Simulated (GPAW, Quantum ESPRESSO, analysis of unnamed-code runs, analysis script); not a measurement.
# Where H_i puts its levels in AlP (F-43m) (GPAW)

Aim: transition levels and formation energies of H_i in AlP (F-43m), from a cell of 54 host atoms with 1 H put in.

Main program and level: GPAW 26.7.0; GPAW plane-wave PAW DFT, PBEsol.

**1. Set-up**

The cell holds 55 atoms: 27 Al, 27 P and 1 H. Cell: a = 11.598 Å, b = 11.598 Å, c = 11.598 Å, α = 60.0°, β = 60.0°, γ = 60.0°. It derives from AlP (space group F-43m). Nearest the centre at fractional (0.480, 0.471, 0.268): H55 at 0.00 Å, P28 at 1.42 Å, Al45 at 2.18 Å, Al33 at 2.28 Å, Al27 at 2.50 Å, P44 at 2.73 Å, P32 at 2.81 Å, P26 at 2.99 Å.

As a file:

```xyz
55
Lattice="0.0000 8.2014 8.2014 8.2014 0.0000 8.2014 8.2014 8.2014 0.0000" Properties=species:S:1:pos:R:3 pbc="T T T"
Al    0.0000    0.0000    0.0000
P     1.3669    1.3669    1.3669
Al    2.7338    2.7338    0.0000
P     4.1007    4.1007    1.3669
Al    5.4676    5.4676    0.0000
P     6.8345    6.8345    1.3669
Al    2.7338    0.0000    2.7338
P     4.1007    1.3669    4.1007
Al    5.4676    2.7338    2.7338
P     6.8345    4.1007    4.1007
Al    8.2014    5.4676    2.7338
P     9.5683    6.8345    4.1007
Al    5.4676    0.0000    5.4676
P     6.8345    1.3669    6.8345
Al    8.2014    2.7338    5.4676
P     9.5683    4.1007    6.8345
Al   10.9352    5.4676    5.4676
P    12.3020    6.8345    6.8345
Al    0.0000    2.7338    2.7338
P     1.3669    4.1007    4.1007
Al    2.7338    5.4676    2.7338
P     4.1007    6.8345    4.1007
Al    5.4676    8.2014    2.7338
P     6.8345    9.5683    4.1007
Al    2.7338    2.7338    5.4676
P     4.1007    4.1007    6.8345
Al    5.4676    5.4676    5.4676
P     6.8345    6.8345    6.8345
Al    8.2014    8.2014    5.4676
P     9.5683    9.5683    6.8345
Al    5.4676    2.7338    8.2014
P     6.8345    4.1007    9.5683
Al    8.2014    5.4676    8.2014
P     9.5683    6.8345    9.5683
Al   10.9352    8.2014    8.2014
P    12.3020    9.5683    9.5683
Al    0.0000    5.4676    5.4676
P     1.3669    6.8345    6.8345
Al    2.7338    8.2014    5.4676
P     4.1007    9.5683    6.8345
Al    5.4676   10.9352    5.4676
P     6.8345   12.3020    6.8345
Al    2.7338    5.4676    8.2014
P     4.1007    6.8345    9.5683
Al    5.4676    8.2014    8.2014
P     6.8345    9.5683    9.5683
Al    8.2014   10.9352    8.2014
P     9.5683   12.3020    9.5683
Al    5.4676    5.4676   10.9352
P     6.8345    6.8345   12.3020
Al    8.2014    8.2014   10.9352
P     9.5683    9.5683   12.3020
Al   10.9352   10.9352   10.9352
P    12.3020   12.3020   12.3020
H     6.0618    6.1387    7.7995
```

Screening for the image-charge correction: ε∞ = 8.58, ε0 = 10.80, from a response run on this crystal (DFPT, PBEsol, ph.x of Quantum ESPRESSO) at that run's own cell.

The cell's shortest repeat is 11.6 Å.

**2. GPAW: the charge states**

Each charge needs its own total energy at its own relaxed structure. The first state starts from small random displacements of the atoms near the defect, and the others from the structure of a charge already relaxed. A uniform background keeps charged cells neutral.

Method: GPAW plane-wave PAW DFT, PBEsol. One state in full; the table below says how the others differ.

run.py reads:

```python
import numpy as np
from ase.io import read, write
from ase.parallel import parprint, world
from gpaw import GPAW, PW
from gpaw import setup_paths
from ase.optimize import BFGS

setup_paths.insert(0, '.')
atoms = read('POSCAR')
calc = GPAW(mode=PW(550),
            xc='PBEsol',
            kpts=[[0.25, 0.25, 0.25]],
            charge=-1,
            occupations={'name': 'fermi-dirac', 'width': 0.001},
            nbands=117,
            convergence={'density': 1e-05, 'forces': 0.001},
            maxiter=150,
            symmetry='off',
            txt='gpaw.txt')
atoms.calc = calc
opt = BFGS(atoms, trajectory='relax.traj', logfile='-')
done = opt.run(fmax=0.025, steps=80)
parprint('Converged:', done)
energy = atoms.get_potential_energy()
forces = atoms.get_forces()
parprint(f'Energy: {energy:.6f} eV, largest force {np.linalg.norm(forces, axis=1).max():.4f} eV/A')
calc.write('gs.gpw')
write('final.xyz', atoms)
for s in range(calc.get_number_of_spins()):
    parprint('Levels (eV), spin', s, calc.get_eigenvalues(kpt=0, spin=s)[-16:].round(3))
field = calc.get_electrostatic_potential()
if world.rank == 0:
    np.save('potential.npy', field)
field = calc.get_pseudo_density()
if world.rank == 0:
    np.save('density.npy', field)
```

POSCAR reads:

```
Al P  Al P  Al P  Al P  Al P  Al P  Al P  Al P  Al P  Al P  Al P  Al P  Al P  Al P  Al P  Al P  Al P  Al P  Al P  Al P  Al P  Al P  Al P  Al P  Al P  Al P  Al P  H 
 1.0000000000000000
     0.0000000000000000    8.2013631478790092    8.2013631478790092
     8.2013631478790092    0.0000000000000000    8.2013631478790092
     8.2013631478790092    8.2013631478790092    0.0000000000000000
 Al  P   Al  P   Al  P   Al  P   Al  P   Al  P   Al  P   Al  P   Al  P   Al  P   Al  P   Al  P   Al  P   Al  P   Al  P   Al  P   Al  P   Al  P   Al  P   Al  P   Al  P   Al  P   Al  P   Al  P   Al  P   Al  P   Al  P   H  
   1   1   1   1   1   1   1   1   1   1   1   1   1   1   1   1   1   1   1   1   1   1   1   1   1   1   1   1   1   1   1   1   1   1   1   1   1   1   1   1   1   1   1   1   1   1   1   1   1   1   1   1   1   1   1
Direct
  0.0000000000000000  0.0000000000000000 -0.0000000000000000
  0.0833333334666667  0.0833333334666667  0.0833333334666667
[... 23 atom lines left out ...]
  0.4123389233798855  0.4202806353565635  0.0820897487321867
  0.3373053294013550  0.3347643755310049  0.3290912224895132
  0.4142661001934163  0.4176923742884042  0.4135195183676952
  0.3333333333333333  0.3333333333333333  0.6666666666666667
[... 1 atom line left out ...]
  0.3371712136828522  0.6667118077710481  0.0007877382836528
  0.4161657193812408  0.7526098296166964  0.0785451248066050
  0.3379147900534850  0.6638524053648774  0.3306199010347292
[... 9 atom lines left out ...]
  0.6617021065712840  0.3354400752396265  0.0028429654273452
  0.7497541621979996  0.4166837568415519  0.0791418393090643
  0.6636124821611289  0.3327246587772011  0.3383866486057822
[... 3 atom lines left out ...]
  0.6623536517628305  0.6705214653718710 -0.0011127823144860
[... 5 atom lines left out ...]
  0.4763071057501342  0.4688351270934591  0.2704922847724977
```

Launch:

```console
> gpaw-setup -f PBEsol Al H P
> OMP_NUM_THREADS=1 mpirun -n 8 gpaw python run.py > stdout
```

Output:

```text
[shortened: banners, details of potentials and solvers, and blank lines are left out]
Input parameters:
  mode=PW(ecut=550.0),
  charge=-1,
  convergence={'density': 1e-05, 'forces': 0.001},
  kpts=KPoints(kpts=array([[0.25, 0.25, 0.25]])),
  maxiter=150,
  nbands=117,
  occupations=Occupations(name='fermi-dirac', width=0.001),
  symmetry=Symmetry(point_group=False, time_reversal=False),
  xc=XC(name='PBEsol')
Atoms  # Å, Bohr magnetons
|    | symbol |         x |         y |         z |    initial magnetic moments |
|  0 |     Al |  0.000000 |  0.000000 |  0.000000 | ( 0.0000,  0.0000,  0.0000) |
[... left out ...]
Unit cell  # Å
| periodic |        x |        y |        z |   lengths |    angles |
|      yes | 0.000000 | 8.201363 | 8.201363 | 11.598479 | 60.000000 |
|      yes | 8.201363 | 0.000000 | 8.201363 | 11.598479 | 60.000000 |
|      yes | 8.201363 | 8.201363 | 0.000000 | 11.598479 | 60.000000 |
Number of symmetries: 1
|   | kind |            matrix            |
| 0 |  E   |  1, 0, 0,  0, 1, 0,  0, 0, 1 |
BZ-sampling:
  Number of BZ points: 1
  Number of IBZ points: 1
K-points  # in reciprocal-cell coordinates
|   |                                coordinates |     weight |
| 0 | (  0.25000000,   0.25000000,   0.25000000) | 1.00000000 |
Plane wave coefficients: 32295
Cutoff: 550.0 eV
Spin-components: 1 (collinear spins)
Bands:           117
Projectors:      273
Spin-degeneracy: 2
Datatype:        complex128
Density:
  Valence electrons: 217.0
  Components: 1
  Grid points: [63 63 63]
  Charge: -1.0  # |e|
Potential:
  Grid points: [63 63 63]
species:
  Al:
    valence: 3
[...]
Zero:             -0.551613
  External:          0.000000
  Xc:             -355.701316
  Entropy:          -0.000000
[...]
Free energy:    -287.316492
  Extrapolated:   -287.316492
[...]
Fermi level: 6.029
[...]
| band index |      eig [eV] | occ [0-2] |
[... left out ...]
Gap: 1.119 eV
[... left out ...]
Forces  # eV/Ang
|        x |        y |        z |
[... left out ...]
SCF iterations
|iter     | |      energy | eigst |  dens |force |
[... left out ...]
Converged in 8 steps
[...]
Energy contributions relative to reference atoms: (reference = -428691.770096)
Energy contributions:
  Kinetic:         425.913806
  Coulomb:        -357.914894
  Zero:             -0.545442
  External:          0.000000
  Xc:             -355.843692
  Entropy:          -0.000000
[...]
Free energy:    -288.390221
  Extrapolated:   -288.390221
[...]
Fermi level: 6.029
[...]
| band index |      eig [eV] | occ [0-2] |
[... left out ...]
Gap: 2.052 eV
[... left out ...]
Forces  # eV/Ang
|        x |        y |        z |
[... left out ...]
SCF iterations
|iter     | |      energy | eigst |  dens |force |
[... left out ...]
Converged in 8 steps
[...]
Energy contributions relative to reference atoms: (reference = -428691.770096)
Energy contributions:
  Kinetic:         425.934673
  Coulomb:        -357.933460
  Zero:             -0.545458
  External:          0.000000
  Xc:             -355.846538
  Entropy:          -0.000000
[...]
Free energy:    -288.390782
  Extrapolated:   -288.390782
[...]
Fermi level: 6.029
[...]
| band index |      eig [eV] | occ [0-2] |
|          0 |        -7.242 |     2.000 |
[... left out ...]
Gap: 2.052 eV
[... left out ...]
Forces  # eV/Ang
|        x |        y |        z |
| -0.00207 | -0.00343 |  0.00842 |  # Al   0
[key lines of the parts left out:]
dipole moment: (107.071380, 106.439234, 157.324300)  # |e|*Ang
```

It took 20 min on 8 MPI ranks of Arm Neoverse V1, shared host; peak memory 2.9 GiB.

The runs, on 8 MPI ranks of Arm Neoverse V1, shared host:

```csv
charge,moment held (μB),k-points,occupations,outcome,force calls,largest force component (eV/Å),time
−1,no spin,"one point at (¼, ¼, ¼)",0.001 eV wide,converged,43,0.018,20 min
−1,no spin,2×2×2 shifted by half a step,0.001 eV wide,converged,1,0.13,6.6 min
+1,no spin,"one point at (¼, ¼, ¼)",0.001 eV wide,converged,32,0.021,16 min
+1,no spin,2×2×2 shifted by half a step,0.001 eV wide,converged,1,0.25,6.2 min
0,1,"one point at (¼, ¼, ¼)",0.001 eV wide,timeout,7,-,9.1 min
```

**3. Corrections and levels**

A charged cell interacts with its periodic copies and the background. The energy of a point charge, screened by the host's static dielectric constant, removes the leading part. The potential at far atoms (Gaussian weight of 0.7 Å), less the host's and less the model's, gives a shift, which enters times the charge.

The host is the defect-free supercell at the same k-points; band edges come from the unit cell, dense mesh. Chemical potentials: Al (fcc), H (H2 molecule) and P (black phosphorus), in the same program.

GPAW, by state, in eV:

| charge | moment (μB) | energy over the host, electrons at the valence top | point-charge term | shift at far sites | its spread | correction |
| --- | --- | --- | --- | --- | --- | --- |
| −1 | 0 | -1.369 | 0.186 | 0.043 | 0.052 | 0.143 |
| +1 | 0 | -1.222 | 0.186 | -0.094 | 0.037 | 0.093 |

Potentials at atomic sites for charge −1, some of the atoms:

```csv
atom,"distance from the model charge, at the starting site (Å)",potential less the host's (eV),point-charge model (eV)
P28,1.491,0.015,0.527
Al27,2.573,-0.044,0.162
P26,3.027,-0.045,0.091
Al31,3.520,-0.042,0.036
P40,3.973,0.298,0.003
Al51,4.249,0.105,-0.013
Al39,4.557,0.058,-0.027
P38,4.861,-0.025,-0.043
Al7,5.022,-0.046,-0.042
P12,5.154,-0.033,-0.042
Al35,5.288,-0.045,-0.051
P48,5.426,-0.028,-0.053
Al23,5.531,-0.059,-0.057
Al9,5.735,-0.049,-0.052
P8,5.954,-0.047,-0.057
Al13,6.217,-0.049,-0.067
P18,6.341,-0.026,-0.075
P52,6.633,0.126,-0.064
```

Levels between the charges obtained, the lowest state of each, in eV from the valence top:

```
  level  corrected  uncorrected
(+1/−1)     -0.049       -0.074
```

Limit set by the element alone; other compounds of these elements are not counted. Chemical potentials from the elements' reference states: Al 0.00 eV, P -1.14 eV, H 0.00 eV. Formation energy by charge state (Al-rich; gap 1.45 eV):

```csv
charge,at valence top (eV),at conduction bottom (eV),correction included (eV)
+1,2.23,3.68,0.09
−1,2.14,0.69,0.14
```

(Fermi level (eV), lowest formation energy (eV)): (0.00, 2.14), (0.13, 2.00), (0.26, 1.87), (0.39, 1.74), (0.53, 1.61), (0.66, 1.48), (0.79, 1.35), (0.92, 1.22), (1.05, 1.08), (1.18, 0.95), (1.31, 0.82), (1.45, 0.69)

Limit set by the element alone; other compounds of these elements are not counted. Chemical potentials from the elements' reference states: P 0.00 eV, Al -1.14 eV, H 0.00 eV. Formation energies (P-rich), with the Fermi level at the valence top and at the conduction bottom (gap 1.45 eV):

```
charge  at valence top (eV)  at conduction bottom (eV)  correction included (eV)
    +1                 2.23                       3.68                      0.09
    −1                 2.14                       0.69                      0.14
```

(Fermi level (eV), lowest formation energy (eV)): (0.00, 2.14), (0.13, 2.00), (0.26, 1.87), (0.39, 1.74), (0.53, 1.61), (0.66, 1.48), (0.79, 1.35), (0.92, 1.22), (1.05, 1.08), (1.18, 0.95), (1.31, 0.82), (1.45, 0.69)

**4. What came out**

```yaml
gap_of_the_host: 1.45 eV
formation_energy_at_charge_minus_1_fermi_level_at_the_valence_top_the_exchanged_atoms_from_their_elements: 2.14 eV
```

In words: With GPAW, H_i has no stable level inside the gap between charges −1 and +1, with (+1/−1) at -0.05 (just under the valence top) eV from the valence top, in a gap of 1.45 eV (charges −1 to +1 were run). The largest correction, 0.143 eV at charge −1, is 0.186 eV from the point charge and -0.043 eV from the shift. Of the steps between neighbouring charges, (+1/−1) (-0.05 eV) lies outside the gap. Where such a step puts a carrier into a host band, it costs more at these k-points than at the band edge (no band-filling term is applied), and its value means little; where the carrier stays bound, the too small gap or a large relaxation puts the step outside. (+1/−1) lies within 0.15 eV of a band edge, inside the error of the method. At charge +1 the lowest empty level stands within 0.1 eV of the host's valence top or under it, so that hole isn't clearly bound. (+1/−1) spans a charge that has no result, so that charge could cut in, and the level and the lowest energies near it are unproven. Runs at charge 0 gave no result, so steps to that charge are missing. The largest move off an ideal site is 1.9 Å at charge −1 and 1.9 Å at +1; each charge was relaxed from one start, so a lower structure may have been missed. The added atom ends up to 1.9 Å from its starting site, where the model charge stands; other sites weren't tried, so a charge may sit in a place that isn't its lowest. At the relaxations' single k-point the defect-free supercell missed the unit cell's energy by 0.09 eV an atom, so the energies were taken again on a 2×2×2 mesh, where forces reach 0.25 eV/Å: the structures are not quite minima there. The foreign element is taken from its own standard phase; compounds that it forms with the host's elements would lower its chemical potential, for oxides and fluorides by several eV, and raise these energies as much. The elemental reference is the H2 molecule, taken at 0 K, with no correction of the binding and no zero-point energy. Keep in mind: PBEsol makes the gap too small and tends to spread out bound carriers; force components of up to 0.25 eV/Å remain in a run at the final settings.

[Logs are printed without paths, hosts, clocks, repeated set-up lines and the standing remarks that a program may print on its own settings, such as how far it seeks lower states.]

[Hosts, paths, dates, database ids (printed as entryN), source tags and the programs' standing remarks are cut or masked in the printed files.]

[Where a table of states has a column of steps, it counts the stored structures, which are thinned; the runs took as many ionic steps or more.]

[For some hosts the program warned that the k-mesh of the response run may be too coarse for force constants and the static dielectric constant; such warnings are not shown here.]

[This study's Quantum ESPRESSO runs used version 7.5.]
